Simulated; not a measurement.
## The substitutional impurity Zr_Sn in BaSnF6 (R-3) at charge 0

How does the lattice of BaSnF6 (R-3) respond to Zr_Sn at charge 0, and which states lie at the filling edge? The model is a cell of 64 host atoms with 1 Sn taken out and 1 Zr put in.

Calculated with an electronic-structure code; plane-wave PAW DFT, PBEsol; relaxation and single points of a defect supercell.

## Step 1: Starting point

The cell holds 64 atoms: 8 Ba, 7 Sn, 48 F and 1 Zr. Cell: a = 9.874 Å, b = 9.874 Å, c = 9.874 Å, α = 97.5°, β = 97.5°, γ = 97.5°. It derives from BaSnF6 (space group R-3). Nearest the centre at fractional (0.750, 0.750, 0.750): Zr58 at 0.00 Å, F60 at 1.98 Å, F63 at 1.98 Å, F62 at 1.98 Å, F64 at 1.98 Å, F61 at 1.98 Å, F59 at 1.98 Å, F43 at 3.65 Å.

The host's dielectric constants go in as inputs: (2.44, 2.44, 2.55) for the electrons alone, (10.54, 10.54, 10.08) with the ions, computed on the host (DFPT, PBEsol).

The cell's shortest repeat is 9.9 Å.

## Step 2: Relaxation, PBEsol

Random displacements of about 0.05 Å break the site symmetry at the start, so that the relaxation can reach a distorted minimum if there is one. Forces are taken at the zone centre alone.

q0.relax/input.yaml

```yaml
crystal:
  lattice:
    - [7.42103056, 4.28453396, 4.90544126]
    - [-7.42103056, 4.28453396, 4.90544126]
    - [0.0, -8.56906802, 4.90544117]
  atoms:
    - { symbol: Ba, position: [0.0, 0.0, 0.0] }
    - { symbol: Sn, position: [0.25, 0.25, 0.25] }
    - { symbol: F, position: [0.12931009, 0.08510927, 0.28427489] }
    - { symbol: F, position: [0.28427489, 0.12931009, 0.08510927] }
    - { symbol: F, position: [0.41489073, 0.21572511, 0.37068991] }
    - { symbol: F, position: [0.21572511, 0.37068991, 0.41489073] }
    - { symbol: F, position: [0.37068991, 0.41489073, 0.21572511] }
    - { symbol: F, position: [0.08510927, 0.28427489, 0.12931009] }
    - { symbol: Ba, position: [0.0, 0.0, 0.5] }
    - { symbol: Sn, position: [0.25, 0.25, 0.75] }
    - { symbol: F, position: [0.12931009, 0.08510927, 0.78427489] }
    - { symbol: F, position: [0.28427489, 0.12931009, 0.58510927] }
    - { symbol: F, position: [0.41489073, 0.21572511, 0.87068991] }
    - { symbol: F, position: [0.21572511, 0.37068991, 0.91489073] }
    - { symbol: F, position: [0.37068991, 0.41489073, 0.71572511] }
    - { symbol: F, position: [0.08510927, 0.28427489, 0.62931009] }
    - { symbol: Ba, position: [0.0, 0.5, 0.0] }
    - { symbol: Sn, position: [0.25, 0.75, 0.25] }
    - { symbol: F, position: [0.12931009, 0.58510927, 0.28427489] }
    - { symbol: F, position: [0.28427489, 0.62931009, 0.08510927] }
    - { symbol: F, position: [0.41489073, 0.71572511, 0.37068991] }
    - { symbol: F, position: [0.21572511, 0.87068991, 0.41489073] }
    - { symbol: F, position: [0.37068991, 0.91489073, 0.21572511] }
    - { symbol: F, position: [0.08510927, 0.78427489, 0.12931009] }
    - { symbol: Ba, position: [0.0, 0.5, 0.5] }
    - { symbol: Sn, position: [0.25, 0.75, 0.75] }
    - { symbol: F, position: [0.12931009, 0.58510927, 0.78427489] }
    - { symbol: F, position: [0.28427489, 0.62931009, 0.58510927] }
    - { symbol: F, position: [0.41489073, 0.71572511, 0.87068991] }
    - { symbol: F, position: [0.21572511, 0.87068991, 0.91489073] }
    - { symbol: F, position: [0.37068991, 0.91489073, 0.71572511] }
    - { symbol: F, position: [0.08510927, 0.78427489, 0.62931009] }
    - { symbol: Ba, position: [0.5, 0.0, 0.0] }
    - { symbol: Sn, position: [0.75, 0.25, 0.25] }
    - { symbol: F, position: [0.62931009, 0.08510927, 0.28427489] }
    - { symbol: F, position: [0.78427489, 0.12931009, 0.08510927] }
    - { symbol: F, position: [0.91489073, 0.21572511, 0.37068991] }
    - { symbol: F, position: [0.71572511, 0.37068991, 0.41489073] }
    - { symbol: F, position: [0.87068991, 0.41489073, 0.21572511] }
    - { symbol: F, position: [0.58510927, 0.28427489, 0.12931009] }
    - { symbol: Ba, position: [0.5, 0.0, 0.5] }
    - { symbol: Sn, position: [0.75, 0.25, 0.75] }
    - { symbol: F, position: [0.62931009, 0.08510927, 0.78427489] }
    - { symbol: F, position: [0.78427489, 0.12931009, 0.58510927] }
    - { symbol: F, position: [0.91489073, 0.21572511, 0.87068991] }
    - { symbol: F, position: [0.71572511, 0.37068991, 0.91489073] }
    - { symbol: F, position: [0.87068991, 0.41489073, 0.71572511] }
    - { symbol: F, position: [0.58510927, 0.28427489, 0.62931009] }
    - { symbol: Ba, position: [0.5, 0.5, 0.0] }
    - { symbol: Sn, position: [0.75, 0.75, 0.25] }
    - { symbol: F, position: [0.62931009, 0.58510927, 0.28427489] }
    - { symbol: F, position: [0.78427489, 0.62931009, 0.08510927] }
    - { symbol: F, position: [0.91489073, 0.71572511, 0.37068991] }
    - { symbol: F, position: [0.71572511, 0.87068991, 0.41489073] }
    - { symbol: F, position: [0.87068991, 0.91489073, 0.21572511] }
    - { symbol: F, position: [0.58510927, 0.78427489, 0.12931009] }
    - { symbol: Ba, position: [0.5, 0.5, 0.5] }
    - { symbol: Zr, position: [0.75, 0.75, 0.75] }
    - { symbol: F, position: [0.62931009, 0.58510927, 0.78427489] }
    - { symbol: F, position: [0.78427489, 0.62931009, 0.58510927] }
    - { symbol: F, position: [0.91489073, 0.71572511, 0.87068991] }
    - { symbol: F, position: [0.71572511, 0.87068991, 0.91489073] }
    - { symbol: F, position: [0.87068991, 0.91489073, 0.71572511] }
    - { symbol: F, position: [0.58510927, 0.78427489, 0.62931009] }
  host:
    repeats: [2, 2, 2]
    atoms:
      - { symbol: Ba, position: [0.0, 0.0, 0.0] }
      - { symbol: Sn, position: [0.5, 0.5, 0.5] }
      # ... 6 more atoms of the perfect host
basis:
  ecutwfc: 420
  xc_grid: 2
hamiltonian:
  xc: pbesol
kpoints:
  mp_grid: { grid: [1, 1, 1] }
scf:
  occupations: { method: fixed }
  max_iter: 60
output:
  forces: true
  charged_corrections:
    epsilon: [2.44, 2.44, 2.55]
    static_epsilon: [10.54, 10.54, 10.08]
    defect_position: [0.75, 0.75, 0.75]
relax:
  f_tol: 0.02
  max_steps: 80
  random_displacement: { amplitude: 0.05, seed: 7526 }
checkpoint:
  write: "../q0.relax.run"
  compress: false
  write_wavefunctions: true
  write_every: 100000
```

Launch:

```
> dft run input.yaml --threads 4 --pin off --max-ram 6594MiB --backend cpu --events-out ev --progress --plain --runs-dir out
```

Numbers of over 12 decimals in the logs are rounded to 6 here.

The log of the run:

```text
[... repeated set-up lines and file paths are left out, and long positions are rounded to six places ...]
Engine: dft, x86_64-unknown-linux-gnu
Pseudopotentials: kind: paw
Pseudopotential: Ba, paw, valence charge 10, recommended cutoff 420 eV (normal), Ba.paw
Pseudopotential: Sn, paw, valence charge 14, recommended cutoff 420 eV (normal), Sn.paw
Pseudopotential: F, paw, valence charge 7, recommended cutoff 420 eV (normal), F.paw
Pseudopotential: Zr, paw, valence charge 12, recommended cutoff 420 eV (normal), Zr.paw
Functional definition: PBEsol
  exchange = pbesol_x
  correlation = pbesol_c
Crystal: 64 atoms, lattice volume = 935.830 Å³
Basis set: ecut = 420 eV, 18341 PW (Γ), exchange–correlation on 144×144×144 points (8 copies of the dense FFT grid, shifted against one another)
Bands: 327, of which v1, the nominal top of the filled ones, is band 263 counted from 1 (262 counted from 0)
Symmetry: 1 space group operations
k-points: 1
Non-local potential: Ba, projectors of the file, l = 0: 3, l = 1: 2, l = 2: 2, l = 3: 2
Non-local potential: Sn, projectors of the file, l = 0: 2, l = 1: 2, l = 2: 2, l = 3: 2
Non-local potential: F, projectors of the file, l = 0: 2, l = 1: 2, l = 2: 1
Non-local potential: Zr, projectors of the file, l = 0: 3, l = 1: 2, l = 2: 2, l = 3: 2
PAW form: soft (Blöchl's): semilocal exchange-correlation on the pseudo side does not see the compensation charge
PAW frozen core: Ba, regenerated for the run's functional, and the local potential with it (the file was generated under x = pbe(κ = 0.804, μ = 0.219515), c = pbe(β = 0.066725))
PAW frozen core: Sn, regenerated for the run's functional, and the local potential with it (the file was generated under x = pbe(κ = 0.804, μ = 0.219515), c = pbe(β = 0.066725))
PAW frozen core: F, regenerated for the run's functional, and the local potential with it (the file was generated under x = pbe(κ = 0.804, μ = 0.219515), c = pbe(β = 0.066725))
PAW frozen core: Zr, regenerated for the run's functional, and the local potential with it (the file was generated under x = pbe(κ = 0.804, μ = 0.219515), c = pbe(β = 0.066725))
PAW one-centre angular grid: Ba, 194 points (default); XC on 64 Gauss nodes
PAW one-centre angular grid: Sn, 590 points (default); XC on 64 Gauss nodes
PAW one-centre angular grid: F, 110 points (default); XC on 64 Gauss nodes
PAW one-centre angular grid: Zr, 590 points (default); XC on 64 Gauss nodes
Initial density: superposition of atomic densities (neutral atoms: chi_scale 0, normalization atom), corrected by the library's trained network
Initial wavefunctions: pseudopotential atomic-orbital guess
Functional: x = pbesol(κ = 0.804, μ = 0.123457), c = pbesol(β = 0.046)
SCF iter   1: F=—  HF=-131167.914387 eV  |F-HF|=—  |Δ(HF+E_count)|=         —  Δρ=1.42e-2  dr2=1.22e0  ethr=1.77e-3  ⟨swp⟩=5.0  Hψ=1160  notcnv=0  defer=59
preconditioner: auto → Resta (q_TF=auto, 2.479 Å⁻¹)  ε∞=3.3  [insulator: Δε(μ)=4.901 eV  Ē_g=18.409 eV  n_scr=224 (ndim 8)  ℏωp=27.8 eV  f_vac=0.065  ε∞_Penn≈3.3]
SCF iter   2: F=—  HF=-131167.583183 eV  |F-HF|=—  |Δ(HF+E_count)|=   3.31e-1  Δρ=2.67e-3  dr2=2.52e-2  ethr=2.32e-4  ⟨swp⟩=2.0  Hψ=500  notcnv=0  defer=58
SCF iter   3: F=—  HF=-131167.578843 eV  |F-HF|=—  |Δ(HF+E_count)|=   4.34e-3  Δρ=8.50e-4  dr2=4.39e-3  ethr=4.79e-6  ⟨swp⟩=2.0  Hψ=505  notcnv=0  defer=62
SCF iter   4: F=—  HF=-131167.582148 eV  |F-HF|=—  |Δ(HF+E_count)|=   3.30e-3  Δρ=3.45e-4  dr2=7.52e-4  ethr=8.34e-7  ⟨swp⟩=2.0  Hψ=535  notcnv=0  defer=62
SCF iter   5: F=—  HF=-131167.582237 eV  |F-HF|=—  |Δ(HF+E_count)|=   8.94e-5  Δρ=9.53e-5  dr2=6.13e-5  ethr=1.43e-7  ⟨swp⟩=2.0  Hψ=521  notcnv=0  defer=62
SCF iter   6: F=-131167.582314 eV  HF=-131167.582309 eV  |F-HF|=4.97e-6  |Δ(HF+E_count)|=   7.17e-5  Δρ=2.06e-5  dr2=3.87e-6  ethr=1.90e-9  ⟨swp⟩=5.0  Hψ=1167  notcnv=0
SCF 1 converged in 6 iterations: F = -131167.582314 eV  dr2 = 3.87e-6
  greatest PAW one-centre occupation: 0.998 electrons in one spin orbital (limit 2), on the Sn atom at site 9 (counted from 0), in its partial waves of l = 2
relax step   1: F+E_penalty+E_count = -131167.58231381 eV  Δ(F+E_penalty+E_count) = +0.000e0 eV  max|allowed force component| = 3.050e0 eV/Å  Δτ_max = 0.0000 Å  (6 SCF iters, dr2 threshold 1.00e-5 eV, accepted)
[... the SCF cycles and remarks between the steps are left out from here to the last step ...]
relax step   2: F+E_penalty+E_count = -131168.13948936 eV  Δ(F+E_penalty+E_count) = -5.572e-1 eV  max|allowed force component| = 1.417e0 eV/Å  Δτ_max = 0.1947 Å  (7 SCF iters, dr2 threshold 1.00e-4 eV, accepted)
relax step   3: F+E_penalty+E_count = -131168.57942901 eV  Δ(F+E_penalty+E_count) = -4.399e-1 eV  max|allowed force component| = 3.079e-2 eV/Å  Δτ_max = 0.1412 Å  (6 SCF iters, dr2 threshold 1.00e-4 eV, accepted)
relax step   4: F+E_penalty+E_count = -131168.57945036 eV  Δ(F+E_penalty+E_count) = -2.135e-5 eV  max|allowed force component| = 3.012e-2 eV/Å  Δτ_max = 0.0000 Å  (5 SCF iters, accepted)
SCF iter   1: F=—  HF=-131168.585337 eV  |F-HF|=—  |Δ(HF+E_count)|=         —  Δρ=1.77e-3  dr2=1.41e-2  ethr=5.14e-5  ⟨swp⟩=5.0  Hψ=701  notcnv=0  defer=62
SCF iter   2: F=—  HF=-131168.581220 eV  |F-HF|=—  |Δ(HF+E_count)|=   4.12e-3  Δρ=7.84e-4  dr2=2.56e-3  ethr=2.68e-6  ⟨swp⟩=2.0  Hψ=552  notcnv=0  defer=62
SCF iter   3: F=—  HF=-131168.580648 eV  |F-HF|=—  |Δ(HF+E_count)|=   5.73e-4  Δρ=2.22e-4  dr2=3.09e-4  ethr=4.87e-7  ⟨swp⟩=2.0  Hψ=518  notcnv=0  defer=62
SCF iter   4: F=—  HF=-131168.580609 eV  |F-HF|=—  |Δ(HF+E_count)|=   3.92e-5  Δρ=7.25e-5  dr2=3.72e-5  ethr=5.87e-8  ⟨swp⟩=2.0  Hψ=482  notcnv=0  defer=57
SCF iter   5: F=—  HF=-131168.582215 eV  |F-HF|=—  |Δ(HF+E_count)|=   1.61e-3  Δρ=1.67e-5  dr2=3.37e-6  ethr=7.07e-9  ⟨swp⟩=2.0  Hψ=479  notcnv=0  defer=57
SCF iter   6: F=—  HF=-131168.582216 eV  |F-HF|=—  |Δ(HF+E_count)|=   4.03e-7  Δρ=9.69e-6  dr2=5.84e-7  ethr=6.41e-10  ⟨swp⟩=2.0  Hψ=517  notcnv=0  defer=57
SCF iter   7: F=-131168.582216 eV  HF=-131168.582216 eV  |F-HF|=1.97e-8  |Δ(HF+E_count)|=   1.85e-8  Δρ=3.42e-6  dr2=7.27e-8  ethr=1.90e-11  ⟨swp⟩=3.0  Hψ=1268  notcnv=0
SCF 5 converged in 7 iterations: F = -131168.582216 eV  dr2 = 7.27e-8
relax step   5: F+E_penalty+E_count = -131168.58221563 eV  Δ(F+E_penalty+E_count) = -2.765e-3 eV  max|allowed force component| = 2.472e-3 eV/Å  Δτ_max = 0.0146 Å  (7 SCF iters, accepted)
NSCF: frozen V_eff on 1 k-points
the band table was solved once a step of the walk had ended and its energy, with any forces and stress, was formed, with the checks that follow a solve (1475 applications of the Hamiltonian). They found nothing against the state; [...]
SCF converged after 7 iterations
Free energy (F): -131168.582216 eV
Harris-Foulkes:  -131168.582216 eV  (|F-HF|=1.97e-8)
Internal energy: -131168.582216 eV  (E = F + TS)
E sigma→0 (E₀):  -131168.582216 eV
Fermi energy:    3.333339 eV
--- Per-component energies (eV) ---
  E_band       = -2839.243391
  E_kinetic    = 12899.754915
  E_local      = -39858.884916  (includes V_loc(G=0)·N_el)
  E_nonlocal   = 3892.048678
  E_hartree    = 16590.581202
  E_xc         = -7899.737309
  E_vxc        = -6795.618456  (∫ρ·V_xc dr)
  E_paw        = -81863.655043  (= ΣΔE_a)
  E_vpaw       = -6157.804131  (= ΣTr[D̂ρ^β])
  E_aug_tail   = 0.097311  (compensation charges beyond the density's cutoff)
  E_ewald      = -34934.195363
  E_core_change = 5.408310  (= ΣΔE_core)
  E_smearing   = -0.000000  (= −TS)
  E_closure    = 0.000000  (closes the sum)
  Σ components = -131168.582216   (vs F -131168.582216, Δ=0.00e0)
--- Forces (eV/Å), atoms counted from 1 ---
  atom   1  Ba    -0.00008601     0.00063271    -0.00021148
  atom   2  Sn    -0.00172986     0.00003423    -0.00034852
  [... 29 atoms left out ...]
  atom  32  F      0.00103166     0.00064154    -0.00012270
  [... 10 atoms left out ...]
  atom  43  F     -0.00064482    -0.00194935     0.00000674
  [... 10 atoms left out ...]
  atom  54  F      0.00006816    -0.00072391     0.00020155
  [... 3 atoms left out ...]
  atom  58  Zr     0.00086127    -0.00043470    -0.00170814
  atom  59  F     -0.00105973    -0.00012581    -0.00066239
  atom  60  F      0.00038425     0.00011039     0.00014077
  atom  61  F      0.00025764    -0.00106997     0.00141207
  atom  62  F      0.00013213    -0.00100340     0.00244893
  atom  63  F      0.00119267     0.00113931     0.00247206
  atom  64  F     -0.00068038    -0.00085348     0.00023534
  max |Σ_I F_I| component: 3.81e-5 eV/Å
--- Band table (eV) ---
  k-point 0: bands = ["-42.5424", "-21.3727", "-21.1853", "-21.1851", [... 319 left out ...] "14.6108", "14.6122", "14.6881", "14.6887"]
--- Relaxed structure (5 steps of the walk, 5 accepted, 0 SCFs on fresh bases) ---
  F+E_penalty+E_count = -131168.58221563 eV   max|allowed force component| = 2.472e-3 eV/Å
  atoms:
    - { symbol: Ba, position: [0.001209, 0.000998, 0.000896] }
    - { symbol: Sn, position: [0.250303, 0.249980, 0.249867] }
    [... 29 atoms left out ...]
    - { symbol: F, position: [0.084859, 0.784177, 0.629725] }
    [... 10 atoms left out ...]
    - { symbol: F, position: [0.629968, 0.084676, 0.783911] }
    [... 10 atoms left out ...]
    - { symbol: F, position: [0.716147, 0.870320, 0.415129] }
    [... 3 atoms left out ...]
    - { symbol: Zr, position: [0.750240, 0.750002, 0.749818] }
    - { symbol: F, position: [0.627188, 0.583482, 0.784638] }
    - { symbol: F, position: [0.784883, 0.626790, 0.583307] }
    - { symbol: F, position: [0.916811, 0.715467, 0.872986] }
    - { symbol: F, position: [0.715443, 0.873133, 0.916299] }
    - { symbol: F, position: [0.873241, 0.916622, 0.715145] }
    - { symbol: F, position: [0.583648, 0.784510, 0.626606] }
```

Run time: 13 s. Hardware: 4 threads of AMD EPYC 9R45, shared host; peak memory 1.4 GiB; 47 s of CPU time.

The steps of the relaxation:

```tsv
step	energy less that of the first step (eV)	largest force component (eV/Å)
1	0.0000	3.0500
2	-0.5572	1.4166
3	-0.9971	0.0308
4	-0.9971	0.0301
5	-0.9999	0.0025
```

The atoms that moved most (Å, from the sites as typed, ahead of the random displacement, the mean shift of all atoms taken out):

```tsv
atom	dx	dy	dz	length
F64	-0.014	0.016	-0.020	0.030
F60	0.021	0.005	-0.019	0.029
F62	-0.022	-0.005	0.017	0.028
F63	0.004	0.022	0.017	0.028
F59	-0.006	-0.021	-0.017	0.028
F61	0.014	-0.014	0.019	0.028
F21	0.010	0.005	-0.014	0.018
F38	0.001	-0.013	-0.013	0.018
```

The largest force component ends at 0.0025 eV/Å, within the tolerance of 0.02 eV/Å. The energy fell by 1.00 eV, counted from the randomly displaced start.

Neighbours of Zr58 at the end:

```tsv
atom	distance (Å)
F63	2.009
F61	2.009
F59	2.009
F62	2.009
F60	2.009
F64	2.009
F32	3.642
F43	3.644
F54	3.644
F47	3.644
F52	3.646
F29	3.646
Ba57	3.693
Ba1	3.694
```

(Continued in part 2 of 2.)

[Logs are printed without paths, hosts, clocks, repeated set-up lines and the standing remarks that a program may print on its own settings, such as how far it seeks lower states.]

[Hosts, paths, dates, database ids (printed as entryN), source tags and the programs' standing remarks are cut or masked in the printed files.]

[A defect's name tells the site on which it was built; relaxed atoms can leave that site.]

[For some hosts the program warned that the k-mesh of the response run may be too coarse for force constants and the static dielectric constant; such warnings are not shown here.]
